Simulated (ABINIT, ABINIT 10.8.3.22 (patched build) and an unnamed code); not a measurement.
## SrCl2 (Fm-3m): one GW calculation in two programs

At matched settings, how closely do two programs agree for SrCl2 (Fm-3m)?

Method: PBE and many-body steps on it, plane waves, in ABINIT 10.8.3.22 (patched build) and the unnamed code.

### Step 1. The structure

The structure is cubic, space group Fm-3m (No. 225). Conventional cell: a = 6.977 Å, b = 6.977 Å, c = 6.977 Å, α = 90.00°, β = 90.00°, γ = 90.00°. Sr has 8 Cl at 3.02 Å nearest. Nearest to Cl lie 4 Sr at 3.02 Å. Farther neighbours and most contacts between anions are not listed.

The cell and positions come from the Crystallography Open Database and are kept as given unless a step says otherwise.

### Step 2. Empty states on the mesh, 2×2×2 mesh, 163 bands

This step: ABINIT 10.8.3.22 (patched build); DFT, PBE, plane waves, norm-conserving pseudopotentials.

The sums over transitions need many empty states on a uniform mesh; this step solves for them.

run.abi

```
acell 3*1.0 Angstrom
rprim 
  -0.000000000000 3.488350000000 3.488350000000
  3.488350000000 0.000000000000 3.488350000000
  3.488350000000 3.488350000000 -0.000000000000
ntypat 2
znucl 38 17
natom 3
typat 1 2 2
xred 
  0.000000000000 0.000000000000 0.000000000000
  0.250000000000 0.250000000000 0.250000000000
  0.750000000000 0.750000000000 0.750000000000
pp_dirpath "pseudos"
pseudos "Sr.upf, Cl.upf"
ecut 28
ngkpt 2 2 2
nshiftk 1
shiftk 0 0 0
kptopt 1
chksymbreak 0
iscf -2
irdden 1
istwfk *1
nband 163
nbdbuf 14
tolwfr 1e-09
nstep 60
prtvol 0
indata_prefix "in"
outdata_prefix "out"
tmpdata_prefix "tmp"
```

Run with:

```sh
> abinit run.abi > log
```

Numbers of over 12 decimals in the logs are rounded to 6 here.

Log:

```text
.Version 10.8.3.22 of ABINIT. v10.8.2 released Aug 2026.

 Symmetries : space group Fm -3 m (#225); Bravais cF (face-center cubic)
[... echo of the input left out ...]
== DATASET  1 ==================================================================
-   mpi_nproc: 1, omp_nthreads: -1 (-1 if OMP is not activated)

--- !DatasetInfo
iteration_state: {dtset: 1, }
dimensions: {natom: 3, nkpt: 3, mband: 163, nsppol: 1, nspinor: 1, nspden: 1, mpw: 4088, }
cutoff_energies: {ecut:  28.0, pawecutdg:  -1.0, }
[...]
2.64195    2.68519    2.68519    2.68519    2.77694    2.80786    2.81252    2.81252
   2.84292    2.84292    2.84292    2.91767    2.91780    2.91829    2.93530    2.93631
   2.93764    2.93837    2.94532
 prteigrs : prtvol=0 or 1, do not print more k-points.

== END DATASET(S) ==============================================================
================================================================================

 -outvars: echo values of variables after computation  --------
            nband         163
             nkpt           3
          spgroup         225
 [... the other variables as echoed above ...]

 Calculation completed.
```

It took 62 s on 1 MPI rank of Intel Xeon Platinum 8559C (Emerald Rapids), shared host; peak memory 0.11 GiB.

Numbers from this step:

```
gap                                                           : 5.343 eV
k of the valence top                                          : 0.5, 0.5, 0
k of the conduction bottom                                    : 0, 0, 0
least direct gap                                              : 5.512 eV
k points computed                                             : 3
lowest point of the top converged band, above the valence top : 73.8969 eV
```

On this mesh the gap is 5.343 eV.

The density comes from a self-consistent run that is not shown.

### Step 3. Screening, 2×2×2 mesh, 68 bands, screening to 114.3 eV

The RPA dielectric matrix is built and inverted for each q.

This step: RPA screening on PBE, plane waves, norm-conserving pseudopotentials.

run.abi, as its differences from that of step 2:

```diff
@@ -21,10 +21,11 @@
 chksymbreak 0
-iscf -2
-irdden 1
 istwfk *1
-nband 163
-nbdbuf 14
-tolwfr 1e-09
-nstep 60
-prtvol 0
+occopt 1
+irdwfk 1
+optdriver 3
+nband 68
+ecuteps 4.2
+inclvkb 2
+awtr 1
+symchi 1
 indata_prefix "in"
```

Run with:

```sh
> abinit run.abi > log
```

Log:

```text
.Version 10.8.3.22 of ABINIT. v10.8.2 released Aug 2026.

 Symmetries : space group Fm -3 m (#225); Bravais cF (face-center cubic)
[... echo of the input left out ...]
== DATASET  1 ==================================================================
-   mpi_nproc: 1, omp_nthreads: -1 (-1 if OMP is not activated)

--- !DatasetInfo
iteration_state: {dtset: 1, }
dimensions: {natom: 3, nkpt: 3, mband: 68, nsppol: 1, nspinor: 1, nspden: 1, mpw: 4088, }
cutoff_energies: {ecut:  28.0, pawecutdg:  -1.0, }
electrons: {nelect:   2.40000000E+01, charge:   0.00000000E+00, occopt:   1.00000000E+00, tsmear:   1.00000000E-02, }

 SCREENING: Calculation of the susceptibility and dielectric matrices

 Based on a program developped by R.W. Godby, V. Olevano, G. Onida, and L. Reining.
 Incorporated in ABINIT by V. Olevano, G.-M. Rignanese, and M. Torrent.
.Using double precision arithmetic ; gwpc =  8

[... cell and pseudopotentials left out ...]
--------------------------------------------------------------------------------

 ==== K-mesh for the wavefunctions ====
 Number of points in the irreducible wedge :     3
[... list of points left out ...]
 Together with 48 symmetry operations and time-reversal symmetry
 yields     8 points in the full Brillouin Zone.

 ==== Q-mesh for the screening function ====
 Number of points in the irreducible wedge :     3
[... list of points left out ...]
 Together with 48 symmetry operations and time-reversal symmetry
 yields     8 points in the full Brillouin Zone.

 setmesh: FFT mesh size selected  =    32x   32x   32
          total number of points  =        32768

 vcoul_init : cutoff-mode = AUXILIARY_FUNCTION
 q-points for optical limit:   1
     1)      0.000010    0.000020    0.000030

- screening: taking advantage of time-reversal symmetry
- Maximum band index for partially occupied states nbvw = 12
- Remaining bands to be divided among processors   nbcw = 56
- Number of bands treated by each node ~56

 Number of electrons calculated from density =   24.0000; Expected =   24.0000
 average of density, n =  0.041891
 r_s =    1.7862
 omega_plasma =   19.7432 [eV]

 calculating chi0 at frequencies [eV] :
  1    0.000000E+00    0.000000E+00
  2    0.000000E+00    1.974321E+01

--------------------------------------------------------------------------------
  q-point number  1        q = ( 0.000000, 0.000000, 0.000000) [r.l.u.]
--------------------------------------------------------------------------------
[... chi0 elements left out ...]
 For q-point:  0.000010 0.000020 0.000030
  dielectric constant =   2.8636
  dielectric constant without local fields =   3.3705

  Average fulfillment of the sum rule on Im[epsilon] for q-point    1 :     60.57  [%]
[... wings left out ...]
  q-point number  2        q = ( 0.500000, 0.000000, 0.000000) [r.l.u.]
--------------------------------------------------------------------------------
[... chi0 elements left out ...]
  Average fulfillment of the sum rule on Im[epsilon] for q-point    2 :     69.26  [%]

 [... 1 further q-points ...]
```

Elapsed: 7.7 s, on 1 MPI rank; peak memory 0.2 GiB.

Numbers from this step:

```
ε∞ with local fields, on this mesh, along the program's q direction : 2.864
the same without local fields                                       : 3.370
plasma frequency                                                    : 19.74 eV
plane waves in the screening matrix                                 : 259
```

Local fields lower ε∞ by 15 %. On a Γ-centred mesh this coarse the value itself is usually too large, while a short band sum pulls it down.

### Step 4. ABINIT, norm-conserving, Godby-Needs plasmon pole

The self-energy is evaluated for the states that the input lists, and the levels follow from it, in one-shot runs by the linearised quasiparticle equation.

This step: G0W0 on PBE, plane waves, norm-conserving pseudopotentials.

run.abi, as its differences from that of step 3:

```diff
@@ -24,8 +24,17 @@
 irdwfk 1
-optdriver 3
+optdriver 4
 nband 68
+gwcalctyp 0
+ecutsigx 28
+symsigma 1
+nkptgw 2
+kptgw 
+  0.5000000000 0.5000000000 0.0000000000
+  0.0000000000 0.0000000000 0.0000000000
+bdgw 
+  10 14
+  10 15
 ecuteps 4.2
-inclvkb 2
-awtr 1
-symchi 1
+irdscr 1
+ppmodel 1
 indata_prefix "in"
```

Run with:

```sh
> abinit run.abi > log
```

Log:

```text
.Version 10.8.3.22 of ABINIT. v10.8.2 released Aug 2026.

 Symmetries : space group Fm -3 m (#225); Bravais cF (face-center cubic)
[... echo of the input left out ...]
== DATASET  1 ==================================================================
-   mpi_nproc: 1, omp_nthreads: -1 (-1 if OMP is not activated)

--- !DatasetInfo
iteration_state: {dtset: 1, }
dimensions: {natom: 3, nkpt: 3, mband: 68, nsppol: 1, nspinor: 1, nspden: 1, mpw: 4088, }
cutoff_energies: {ecut:  28.0, pawecutdg:  -1.0, }
electrons: {nelect:   2.40000000E+01, charge:   0.00000000E+00, occopt:   1.00000000E+00, tsmear:   1.00000000E-02, }

 SIGMA: Calculation of the GW corrections

 Based on a program developped by R.W. Godby, V. Olevano, G. Onida, and L. Reining.
 Incorporated in ABINIT by V. Olevano, G.-M. Rignanese, and M. Torrent.
.Using double precision arithmetic ; gwpc =  8

[... cell and pseudopotentials left out ...]
--------------------------------------------------------------------------------

 ==== K-mesh for the wavefunctions ====
 Number of points in the irreducible wedge :     3
[... list of points left out ...]
 Together with 48 symmetry operations and time-reversal symmetry
 yields     8 points in the full Brillouin Zone.

 ==== Q-mesh for screening function ====
 Number of points in the irreducible wedge :     3
[... list of points left out ...]
 Together with 48 symmetry operations and time-reversal symmetry
 yields     8 points in the full Brillouin Zone.

 vcoul_init : cutoff-mode = AUXILIARY_FUNCTION
 q-points for optical limit:   1
     1)      0.000010    0.000020    0.000030
 setmesh: FFT mesh size selected  =    45x   45x   45
          total number of points  =        91125

 Number of electrons calculated from density =   24.0000; Expected =   24.0000
 average of density, n =  0.041891
 r_s =    1.7862
 omega_plasma =   19.7432 [eV]

 === KS Band Gaps ===
  >>>> For spin  1
   Minimum direct gap =   5.5119 [eV], located at k-point      :   0.5000  0.5000  0.0000
   Fundamental gap    =   5.3429 [eV], Top of valence bands at :   0.5000  0.5000  0.0000
                                       Bottom of conduction at :   0.0000  0.0000  0.0000
 SIGMA fundamental parameters:
 PLASMON POLE MODEL  1
 number of plane-waves for SigmaX                 4015
 number of plane-waves for SigmaC and W            259
 number of plane-waves for wavefunctions          4015
 number of bands                                    68
 number of independent spin polarizations            1
 number of spinorial components                      1
 number of k-points in IBZ                           3
 number of q-points in IBZ                           3
 number of symmetry operations                      48
 number of k-points in BZ                            8
 number of q-points in BZ                            8
 number of frequencies for dSigma/dE                 9
 frequency step for dSigma/dE [eV]                0.25
 number of omega for Sigma on real axis              0
 max omega for Sigma on real axis  [eV]           0.00
 zcut for avoiding poles [eV]                     0.10

 EPSILON^-1 parameters (SCR file):
 dimension of the eps^-1 matrix on file            259
 dimension of the eps^-1 matrix used               259
 number of plane-waves for wavefunctions          4015
 number of bands                                    68
 number of q-points in IBZ                           3
 number of frequencies                               2
 number of real frequencies                          1
 number of imag frequencies                          1

 matrix elements of self-energy operator (all in [eV])

 Perturbative Calculation

--- !SelfEnergy_ee
iteration_state: {dtset: 1, }
kpoint     : [   0.500,    0.500,    0.000, ]
spin       : 1
KS_gap     :    5.512
QP_gap     :    7.830
Delta_QP_KS:    2.318
data: !SigmaeeData |
     Band     E0 <VxcDFT>   SigX SigC(E0)      Z dSigC/dE  Sig(E)    E-E0       E
       10   1.271 -14.390 -18.136   2.509   0.812  -0.232 -15.394  -1.004   0.267
       11   1.271 -14.390 -18.136   2.509   0.812  -0.232 -15.394  -1.004   0.267
       12   1.668 -14.805 -18.519   2.521   0.811  -0.232 -15.773  -0.968   0.699
       13   7.179  -8.452  -4.054  -2.836   0.864  -0.158  -7.103   1.350   8.529
       14   8.722 -11.003  -5.545  -3.057   0.855  -0.170  -8.951   2.052  10.774

--- !SelfEnergy_ee
iteration_state: {dtset: 1, }
kpoint     : [   0.000,    0.000,    0.000, ]
spin       : 1
KS_gap     :    5.677
QP_gap     :    7.662
Delta_QP_KS:    1.985
data: !SigmaeeData |
     Band     E0 <VxcDFT>   SigX SigC(E0)      Z dSigC/dE  Sig(E)    E-E0       E
       10   1.333 -14.472 -18.305   2.556   0.812  -0.232 -15.508  -1.036   0.297
       11   1.333 -14.472 -18.305   2.556   0.812  -0.232 -15.508  -1.036   0.297
       12   1.333 -14.472 -18.305   2.556   0.812  -0.232 -15.508  -1.036   0.297
       13   7.010  -7.720  -3.616  -3.005   0.864  -0.158  -6.771   0.949   7.960
       14   7.776  -9.730  -4.691  -2.946   0.860  -0.163  -7.930   1.800   9.575
       15   7.776  -9.730  -4.691  -2.946   0.860  -0.163  -7.930   1.800   9.575

== END DATASET(S) ==============================================================
================================================================================

 -outvars: echo values of variables after computation  --------
           etotal      0.0000000000E+00
            nband          68
             nkpt           3
          spgroup         225
 [... the other variables as echoed above ...]

 Calculation completed.
```

Wall time 9.6 s (1 MPI rank); peak memory 0.22 GiB.

Numbers from this step:

```
G0W0 gap on the points computed              : 7.261 eV
starting gap on the mesh                     : 5.343 eV
k of the valence top                         : 0.5, 0.5, 0
k of the conduction bottom                   : 0, 0, 0
Z at the valence top                         : 0.811
Z at the conduction bottom                   : 0.864
least direct G0W0 gap on the computed points : 7.663 eV
```

The gap on the mesh goes from 5.34 eV to 7.26 eV, a correction of +1.92 eV.

### Step 5. Screening, 2×2×2 mesh, 68 bands, screening to 114.3 eV

This step: RPA screening on PBE, plane waves, norm-conserving pseudopotentials.

run.abi, as its differences from that of step 4:

```diff
@@ -24,17 +24,14 @@
 irdwfk 1
-optdriver 4
+optdriver 3
 nband 68
-gwcalctyp 0
-ecutsigx 28
-symsigma 1
-nkptgw 2
-kptgw 
-  0.5000000000 0.5000000000 0.0000000000
-  0.0000000000 0.0000000000 0.0000000000
-bdgw 
-  10 14
-  10 15
 ecuteps 4.2
-irdscr 1
-ppmodel 1
+inclvkb 2
+awtr 1
+symchi 1
+gwcalctyp 2
+nfreqre 16
+freqremax 40 eV
+nfreqim 8
+spmeth 1
+nomegasf 120
 indata_prefix "in"
```

Run with:

```sh
> abinit run.abi > log
```

Log:

```text
.Version 10.8.3.22 of ABINIT. v10.8.2 released Aug 2026.

 Symmetries : space group Fm -3 m (#225); Bravais cF (face-center cubic)
[... echo of the input left out ...]
== DATASET  1 ==================================================================
-   mpi_nproc: 1, omp_nthreads: -1 (-1 if OMP is not activated)

--- !DatasetInfo
iteration_state: {dtset: 1, }
dimensions: {natom: 3, nkpt: 3, mband: 68, nsppol: 1, nspinor: 1, nspden: 1, mpw: 4088, }
cutoff_energies: {ecut:  28.0, pawecutdg:  -1.0, }
electrons: {nelect:   2.40000000E+01, charge:   0.00000000E+00, occopt:   1.00000000E+00, tsmear:   1.00000000E-02, }

 SCREENING: Calculation of the susceptibility and dielectric matrices

 Based on a program developped by R.W. Godby, V. Olevano, G. Onida, and L. Reining.
 Incorporated in ABINIT by V. Olevano, G.-M. Rignanese, and M. Torrent.
.Using double precision arithmetic ; gwpc =  8

[... cell and pseudopotentials left out ...]
--------------------------------------------------------------------------------

 ==== K-mesh for the wavefunctions ====
 Number of points in the irreducible wedge :     3
[... list of points left out ...]
 Together with 48 symmetry operations and time-reversal symmetry
 yields     8 points in the full Brillouin Zone.

 ==== Q-mesh for the screening function ====
 Number of points in the irreducible wedge :     3
[... list of points left out ...]
 Together with 48 symmetry operations and time-reversal symmetry
 yields     8 points in the full Brillouin Zone.

 setmesh: FFT mesh size selected  =    32x   32x   32
          total number of points  =        32768

 vcoul_init : cutoff-mode = AUXILIARY_FUNCTION
 q-points for optical limit:   1
     1)      0.000010    0.000020    0.000030

- screening: taking advantage of time-reversal symmetry
- Maximum band index for partially occupied states nbvw = 12
- Remaining bands to be divided among processors   nbcw = 56
- Number of bands treated by each node ~56

 Number of electrons calculated from density =   24.0000; Expected =   24.0000
 average of density, n =  0.041891
 r_s =    1.7862
 omega_plasma =   19.7432 [eV]

 calculating chi0 at frequencies [eV] :
  1    0.000000E+00    0.000000E+00
  2    2.666667E+00    0.000000E+00
  3    5.333333E+00    0.000000E+00
[...]
23    0.000000E+00    5.028253E+01
 24    0.000000E+00    7.079835E+01

--------------------------------------------------------------------------------
  q-point number  1        q = ( 0.000000, 0.000000, 0.000000) [r.l.u.]
--------------------------------------------------------------------------------
[... chi0 elements left out ...]
  [... further frequencies ...]

 No. of calculated frequencies >  15, stop printing
 For q-point:  0.000010 0.000020 0.000030
  dielectric constant =   2.8665
  dielectric constant without local fields =   3.3743

  Average fulfillment of the sum rule on Im[epsilon] for q-point    1 :     60.57  [%]
[... wings left out ...]
  q-point number  2        q = ( 0.500000, 0.000000, 0.000000) [r.l.u.]
--------------------------------------------------------------------------------
[... chi0 elements left out ...]
  [... further frequencies ...]

 No. of calculated frequencies >  15, stop printing
  Average fulfillment of the sum rule on Im[epsilon] for q-point    2 :     69.27  [%]

 [... 1 further q-points ...]
```

Wall time 9.7 s (1 MPI rank); peak memory 0.35 GiB.

This step gave:

```
ε∞ with local fields, on this mesh, along the program's q direction : 2.866
the same without local fields                                       : 3.374
plasma frequency                                                    : 19.74 eV
plane waves in the screening matrix                                 : 259
```

[end of part 1 of 2]

[Paths, hosts, dates, memory and timing lines, banners, echoed tables and standing remarks are left out of the program output.]

[Logs are printed without paths, hosts, clocks, repeated set-up lines and the standing remarks that a program may print on its own settings, such as how far it seeks lower states.]

[Runs of the session that timed out or met a known fault of the program may be left out.]

[Hosts, paths, dates, database ids (printed as entryN), source tags and the programs' standing remarks are cut or masked in the printed files.]

[G0W0 gaps are taken among the corrected bands and points alone; a level outside them can change the order at an edge.]

[Where the unnamed code stands beside ABINIT at settings called matched, ABINIT's density can come from a denser mesh and the files from another edition; pairs whose starting gaps differed by over 0.03 eV were left out, so agreement reads better than it is.]
